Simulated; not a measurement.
**A T-VS2 monolayer in a cell of 3 units: does it distort?**

Does a charge-density wave form in a T-VS2 monolayer in a cell of 3 units, and how would photoemission show it?

Calculated with an electronic-structure code; DFT, PBE, plane-wave PAW, default files, scalar-relativistic.

## Step 1: The structure

The cell holds 3 atoms: 2 S and 1 V. Cell: a = 3.270 Å, b = 3.270 Å, c = 17.840 Å, α = 90.0°, β = 90.0°, γ = 120.0°. It derives from VS2. How the cell was made: sheets cut from a layered crystal; 1 sheet. Regions: L1, 1 atom (1 S); L2, 1 atom (1 V); L3, 1 atom (1 S). Vacuum lies along c.

## Step 2: The plain sheet

The plain sheet, as typed and not relaxed, is the reference.

The input, input.yaml:

```yaml
crystal:
  lattice:
    - [3.269665228, 0.0, 0.0]
    - [-1.634832614, 2.831613149, 0.0]
    - [0.0, 0.0, 17.8404779263]
  atoms:
    - { symbol: S, position: [0.333333333, 0.666666667, 0.579607675] }
    - { symbol: V, position: [0.0, 0.0, 0.5], spin: 2.0 }
    - { symbol: S, position: [0.666666667, 0.333333333, 0.420392325] }
magnetization:
  spin_polarized: true
kpoints:
  mp_grid: { grid: [18, 18, 1] }
  band_path:
    path:
      - [0.3333333333333, 0.3333333333333, 0.0]
      - [0.0, 0.0, 0.0]
      - [0.5, 0.0, 0.0]
      - [0.3333333333333, 0.3333333333333, 0.0]
    npoints: 20
scf:
  occupations: { method: fermi_dirac, width: 0.02 }
  n_extra_bands: 8
hamiltonian:
  xc: pbe
  pseudopotentials: { kind: paw }
output:
  forces: true
  write_potential: true
  volumetric_format: []
  dos:
    projected: true
    de: 0.05
    e_range: [-30, 12]
    method: { smearing: { sigma: 0.08, scheme: gaussian } }
  fatbands: true
```

Started as:

```
> dft run input.yaml --threads 4 --pin off --max-ram 12288MiB --backend cpu --events-out ev --progress --plain --runs-dir out
```

Numbers of over 12 decimals in the logs are rounded to 6 here.

What it wrote:

```text
scf.n_extra_bands = 8 over 13 filled bands (N_el = 25.0): the run solves 21 bands
Engine: dft, aarch64-unknown-linux-gnu
Pseudopotentials: kind: paw
Pseudopotential: S, paw, valence charge 6, recommended cutoff 420 eV (normal), S.paw
Pseudopotential: V, paw, valence charge 13, recommended cutoff 420 eV (normal), V.paw
Functional definition: PBE
  parameter kappa = 0.804
  parameter beta = 0.066725
  exchange = pbe_x(kappa = kappa, mu = beta*pi^2/3)
  correlation = pbe_c(beta = beta)
Crystal: 3 atoms, lattice volume = 165.175 Å³
Basis set: ecut = 420 eV, 3299 PW (Γ), exchange–correlation on 48×48×240 points (8 copies of the dense FFT grid, shifted against one another)
Bands: 21, of which v1, the nominal top of the filled ones, is band 13 counted from 1 (12 counted from 0)
Symmetry: 12 space group operations
Space group: P-3m1 (ITA 164), of the structure as read, at distance tolerance 5.5e-5 Å
Magnetic group: BNS 164.85 (UNI 1315), of the structure as read, at distance tolerance 5.5e-5 Å
k-points: 37 of 324
Non-local potential: S, projectors of the file, l = 0: 2, l = 1: 2, l = 2: 2
Non-local potential: V, projectors of the file, l = 0: 3, l = 1: 2, l = 2: 3, l = 3: 1
PAW form: soft (Blöchl's): semilocal exchange-correlation on the pseudo side does not see the compensation charge
PAW one-centre angular grid: S, 110 points (default); XC on 64 Gauss nodes
PAW one-centre angular grid: V, 590 points (default); XC on 64 Gauss nodes
Initial density: superposition of atomic densities (neutral atoms: chi_scale 0, normalization atom)
Starting moments: Σ|m| = 2 μB on 1 of 3 sites
Initial wavefunctions: pseudopotential atomic-orbital guess
Functional: x = pbe(κ = 0.804, μ = 0.219515), c = pbe(β = 0.066725)
SCF iter   1: F=—  HF=-4720.539211 eV  |F-HF|=—  |Δ(HF+E_count)|=         —  Δρ=4.61e-2 (↑4.61e-2 ↓1.84e-2)  dr2=3.14e0  dr2_m=1.23e0  M=0.628 μB ∫|m|=0.757 μB  β_m=0.30  ethr=3.10e-3  ⟨swp⟩=9.6  Hψ=10472  notcnv=0
Mixer restart at iter 1: flushing history
preconditioner: auto → none  [insulator: Δε(μ)=0.060 eV  Ē_g=10.352 eV  σ=0.020 eV  W_gap=0.53  n_scr=10 (ndim 8)  ℏωp=11.9 eV  f_vac=0.630  D(μ)=1.76/eV (n_scr^D=6)  ε∞_Penn≈2.3]
SCF iter   2: F=—  HF=-4718.880867 eV  |F-HF|=—  |Δ(HF+E_count)|=    1.66e0  Δρ=2.03e-2 (↑1.37e-2 ↓2.03e-2)  dr2=5.63e-1  dr2_m=3.69e-1  M=0.726 μB ∫|m|=0.964 μB  β_m=0.33  ethr=3.10e-3  ⟨swp⟩=2.9  Hψ=3653  notcnv=0  defer=273
preconditioner: auto → LDOS  [metal: Δε(μ)=0.038 eV  Ē_g=9.859 eV  σ=0.020 eV  W_gap=0.42  n_scr=10 (ndim 8)  ℏωp=11.9 eV  f_vac=0.636  D(μ)=1.66/eV (n_scr^D=6)]
spin=Collinear: LDOS preconditioning applied to the charge; magnetization (m = ρ↑ − ρ↓) channel mixes plain (no charge-response kernel on spin).
SCF iter   3: F=—  HF=-4718.960623 eV  |F-HF|=—  |Δ(HF+E_count)|=   7.98e-2  Δρ=1.36e-2 (↑1.12e-2 ↓1.36e-2)  dr2=1.01e-1  dr2_m=2.08e-1  M=0.681 μB ∫|m|=0.913 μB  β_m=0.60  ethr=2.25e-3  ⟨swp⟩=2.2  Hψ=2322  notcnv=0  defer=243
SCF iter   4: F=—  HF=-4719.104921 eV  |F-HF|=—  |Δ(HF+E_count)|=   1.44e-1  Δρ=3.05e-3 (↑3.05e-3 ↓1.56e-3)  dr2=1.36e-2  dr2_m=6.47e-3  M=0.656 μB ∫|m|=0.873 μB  β_m=0.58  ethr=4.05e-4  ⟨swp⟩=3.0  Hψ=3132  notcnv=0  defer=243
SCF iter   5: F=—  HF=-4719.103535 eV  |F-HF|=—  |Δ(HF+E_count)|=   1.39e-3  Δρ=4.61e-4 (↑3.76e-4 ↓4.61e-4)  dr2=1.18e-3  dr2_m=2.78e-5  M=0.656 μB ∫|m|=0.877 μB  β_m=0.72  ethr=5.46e-5  ⟨swp⟩=3.2  Hψ=3202  notcnv=0  defer=262
SCF iter   6: F=—  HF=-4719.104047 eV  |F-HF|=—  |Δ(HF+E_count)|=   5.12e-4  Δρ=1.77e-4 (↑1.77e-4 ↓5.91e-5)  dr2=3.79e-5  dr2_m=1.55e-5  M=0.654 μB ∫|m|=0.871 μB  β_m=0.73  ethr=4.73e-6  ⟨swp⟩=2.2  Hψ=2466  notcnv=0  defer=262
SCF iter   7: F=—  HF=-4719.104049 eV  |F-HF|=—  |Δ(HF+E_count)|=   2.21e-6  Δρ=4.39e-5 (↑4.39e-5 ↓2.18e-5)  dr2=1.25e-6  dr2_m=1.47e-6  M=0.654 μB ∫|m|=0.871 μB  β_m=0.87  ethr=1.51e-7  ⟨swp⟩=2.7  Hψ=2701  notcnv=0  defer=262
SCF iter   8: F=—  HF=-4719.104050 eV  |F-HF|=—  |Δ(HF+E_count)|=   1.25e-6  Δρ=7.53e-6 (↑6.49e-6 ↓7.53e-6)  dr2=2.06e-7  dr2_m=3.17e-8  M=0.654 μB ∫|m|=0.870 μB  β_m=0.80  ethr=4.99e-9  ⟨swp⟩=2.1  Hψ=2495  notcnv=0  defer=262
SCF iter   9: F=—  HF=-4719.104050 eV  |F-HF|=—  |Δ(HF+E_count)|=   3.46e-8  Δρ=1.52e-6 (↑1.52e-6 ↓1.25e-6)  dr2=2.96e-9  dr2_m=1.98e-9  M=0.654 μB ∫|m|=0.870 μB  β_m=0.90  ethr=8.24e-10  ⟨swp⟩=2.5  Hψ=2379  notcnv=0  defer=262
SCF iter  10: F=-4719.104050 eV  HF=-4719.104050 eV  |F-HF|=6.15e-10  |Δ(HF+E_count)|=   2.58e-8  Δρ=3.16e-7 (↑3.04e-7 ↓3.16e-7)  dr2=3.10e-11  dr2_m=1.37e-10  M=0.654 μB ∫|m|=0.870 μB  ethr=1.18e-11  ⟨swp⟩=15.5  Hψ=12392  notcnv=0
SCF 1 converged in 10 iterations: F = -4719.104050 eV  dr2 = 3.10e-11
  greatest PAW one-centre occupation: 1.000 electrons in one spin orbital (limit 2), on the V atom at site 1 (counted from 0), in its partial waves of l = 0
WARN: The output density's exchange-correlation potential varies sharply where the density is thin. Do not read a vacuum level from v_tot or v_xc, or from such a field of the output density. On a cell that repeats whose density bears no net charge and no dipole along the vacuum's axis use v_es (v_loc + v_h of the components); under efield.dipole_correction with no amplitude use v_es + v_field, which holds any externa [...]
NSCF: frozen V_eff on 61 k-points
SCF converged after 10 iterations
Magnetization: 0.6542 μB (12.8271 up, 12.1729 down)
Absolute magnetization: 0.8698 μB (∫|ρ↑−ρ↓|, with the PAW one-centre terms)
Spin contamination: 0.0257 ħ² per cell (⟨S²⟩ above its minimum at these occupations)
Per-site moments (μB) at R_I (Å): [(-0.034991, 0.974465), (0.607880, 0.974465), (-0.034991, 0.974465)]
Free energy (F): -4719.104050 eV
Harris-Foulkes:  -4719.104050 eV  (|F-HF|=6.15e-10)
Internal energy: -4719.102433 eV  (E = F + TS)
E sigma→0 (E₀):  -4719.103241 eV
Entropy (-TS):   -0.001618 eV (-0.539 meV/atom)
Fermi energy:    -0.997086 eV
--- Per-component energies (eV) ---
  E_band       = -476.553605
  E_kinetic    = 548.057427
  E_local      = -12652.760139  (includes V_loc(G=0)·N_el)
  E_nonlocal   = 9.930873
  E_hartree    = 6081.786804
  E_xc         = -324.264307
  E_vxc        = -339.665530  (∫ρ·V_xc dr)
  E_paw        = -2312.151030  (= ΣΔE_a)
  E_vpaw       = -205.689826  (= ΣTr[D̂ρ^β])
  E_aug_tail   = 0.000268  (compensation charges beyond the density's cutoff)
  E_ewald      = 3930.297672
  E_smearing   = -0.001618  (= −TS)
  E_closure    = 0.000000  (closes the sum)
  Σ components = -4719.104050   (vs F -4719.104050, Δ=0.00e0)
--- Forces (eV/Å), atoms counted from 1 ---
  atom   1  S      0.00000000    -0.00000000     0.22802563
  atom   2  V     -0.00000000     0.00000000     0.00000000
  atom   3  S     -0.00000000     0.00000000    -0.22802563
  max |Σ_I F_I| component: 2.78e-17 eV/Å
--- Band table (eV; the first three rows and the last of 74) ---
  k-point 0 ↑: bands = [... 9 lower, -2.7858, -1.5527, -1.5527, -0.9262, -0.7871, -0.7871, 2.2247, 2.2247, ... 4 higher]
  k-point 1 ↑: bands = [... 9 lower, -2.6695, -1.7609, -1.6962, -1.1093, -0.6648, -0.5897, 2.0537, 2.1859, ... 4 higher]
  k-point 2 ↑: bands = [... 9 lower, -2.4783, -2.3111, -1.9721, -1.2361, -0.4555, -0.4042, 1.6797, 2.0930, ... 4 higher]
  k-point 36 ↓: bands = [... 9 lower, -4.1315, -3.7241, -3.7241, -0.0096, 0.2832, 0.2832, 1.8123, 1.8123, ... 4 higher]
```

It took 8.6 s on 4 threads of Arm Neoverse V2, shared host; peak memory 0.6 GiB; 32 s of CPU time.

This step gave:

| Property | Result |
| --- | --- |
| free energy | -4719.1041 eV |
| energy at zero smearing | -4719.1032 eV |
| smearing term TS | 0.001618 eV |
| Fermi energy | -0.9971 eV |
| magnetization | 0.6542 μB |
| absolute magnetization | 0.8698 μB |
| site moments | -0.03499, 0.6079, -0.03499 μB |
| symmetry operations | 12 |
| zero of energy | Fermi level |
| share of occupied states in no projected shell | 0.0111 of the occupied states in the window |
| DOS at the Fermi level | 1.400 states/eV/cell |
| work function, upper face | 5.600 eV |
| work function, lower face | 5.600 eV |

Electronic bands along the path, in eV, zero at the Fermi level; # counts the bands kept:

```tsv
point	up #4	up #6	up #7	up #8	down #4	down #5	down #6	down #7
K	-2.83	0.27	0.64	0.64	-2.73	-2.73	0.99	1.28
halfway	-2.49	-0.21	0.58	0.92	-2.29	-1.33	0.47	1.01
Γ	-0.56	0.07	0.21	0.21	0.14	0.14	0.15	0.15
halfway	-1.51	-0.56	0.74	0.84	-1.34	-1.30	0.06	1.24
M	-2.27	-0.86	0.40	0.91	-2.25	-1.47	-0.29	1.11
halfway	-2.73	-0.07	0.53	0.78	-2.65	-2.34	0.48	1.20
K	-2.83	0.27	0.64	0.64	-2.73	-2.73	0.99	1.28
```

This run's widths, added to any smearing of the DOS itself: Gaussian 0.3 eV, Lorentzian 0.1 eV plus 0.03 an eV of depth. The intensity by binding energy, zero at the Fermi level; values in % of the maximum within 13 eV:

```tsv
binding energy (eV)	21.2 eV	150 eV	1486.7 eV	5950 eV	9251.7 eV
-1	0.884	0.917	0.437	0.180	0.150
0	27.2	29.4	7.40	1.83	1.33
1	24.6	24.1	11.6	3.58	2.56
2	44.6	42.0	27.1	9.77	7.40
3	98.2	98.3	44.7	14.5	10.8
4	36.7	35.7	20.9	8.10	6.44
5	36.6	35.1	22.8	9.25	7.47
6	6.06	5.88	3.91	1.74	1.47
7	0.971	1.06	0.918	0.573	0.529
8	0.484	0.657	0.804	0.635	0.613
9	0.301	0.606	1.04	0.942	0.929
10	0.207	0.830	1.85	1.78	1.78
11	0.152	2.03	5.21	5.17	5.16
12	-	22.5	59.9	59.9	59.9
13	-	16.1	47.0	47.5	47.6
14	-	4.59	14.5	15.0	15.1
15	-	0.896	2.54	2.57	2.58
```

From the Fermi level. The planar mean, electrostatic potential by z:

z (Å), planar mean, electrostatic potential (eV) and a bar from the least value:
```
      0.0       5.60 ##############################
      0.5       5.60 ##############################
      1.0       5.60 ##############################
      1.5       5.60 ##############################
      2.0       5.60 ##############################
      2.5       5.60 ##############################
      3.0       5.60 ##############################
      3.5       5.60 ##############################
      4.0       5.60 ##############################
      4.5       5.60 ##############################
      5.0       5.58 ##############################
      5.5       5.51 ##############################
      6.0       5.17 #############################
      6.5       3.50 ##########################
      7.0      -3.26 ############
      7.5      -7.30 ####
      8.0      -6.90 #####
      8.5      -8.04 ##
      9.0      -9.16 
      9.5      -7.17 ####
     10.0      -7.37 ####
     10.5      -6.70 #####
     11.0      -0.54 ##################
     11.5       4.33 ###########################
     12.0       5.34 #############################
     12.5       5.55 ##############################
     13.0       5.59 ##############################
     13.5       5.60 ##############################
     14.0       5.60 ##############################
     14.5       5.60 ##############################
     15.0       5.60 ##############################
     15.5       5.60 ##############################
     16.0       5.60 ##############################
     16.5       5.60 ##############################
     17.0       5.60 ##############################
     17.5       5.60 ##############################
```

Recipe: projected DOS times atomic cross section and asymmetry factor (unpolarised light, 45° from the beam), occupied states only, Fermi edge at 300 K, a Lorentzian width of 0.1 eV growing by 0.03 eV per eV of binding energy, and a resolution of 0.3 eV. Each atom is damped by exp[−depth/(λ cos θ)], θ = 0° from the normal, λ from the universal curve. Curves are cut 10 eV under the photon energy, above any shell that the free atom's threshold puts out of reach, or at the lower edge of the window: 11.2 eV at 21.2 eV, 15.9 eV at 150 eV, 15.9 eV at 1486.7 eV, 15.9 eV at 5950 eV and 15.9 eV at 9251.7 eV. Matrix elements of the solid and inelastic losses aren't modelled, nor non-dipole terms, which matter above 3 keV.

Share of each shell in the spectrum's area (%), by photon energy:

```tsv
shell	21.2 eV	150 eV	1486.7 eV	5950 eV	9251.7 eV
S 3s	0.0	13.2	51.5	77.2	82.2
S 3p	50.6	36.5	37.3	17.5	12.6
V 4s	0.1	0.4	1.8	3.7	4.3
V 3d	49.3	49.9	9.2	1.4	0.7
```

This run is spin-polarised, with a net moment of 0.65 μB a cell. At the Fermi level the DOS is 1.40 states/eV a cell, and on the broadened curves V 3d holds 76 % of the total there.

(Part 1 of 4 ends here.)

[Logs are printed without paths, hosts, clocks, repeated set-up lines and the standing remarks that a program may print on its own settings, such as how far it seeks lower states.]

[Hosts, paths, dates, database ids (printed as entryN), source tags and the programs' standing remarks are cut or masked in the printed files.]

[Maps of the electrostatic potential energy from the program leave out the sawtooth potential of an applied field or a dipole correction, so their vacuum need not be flat; work functions include it.]
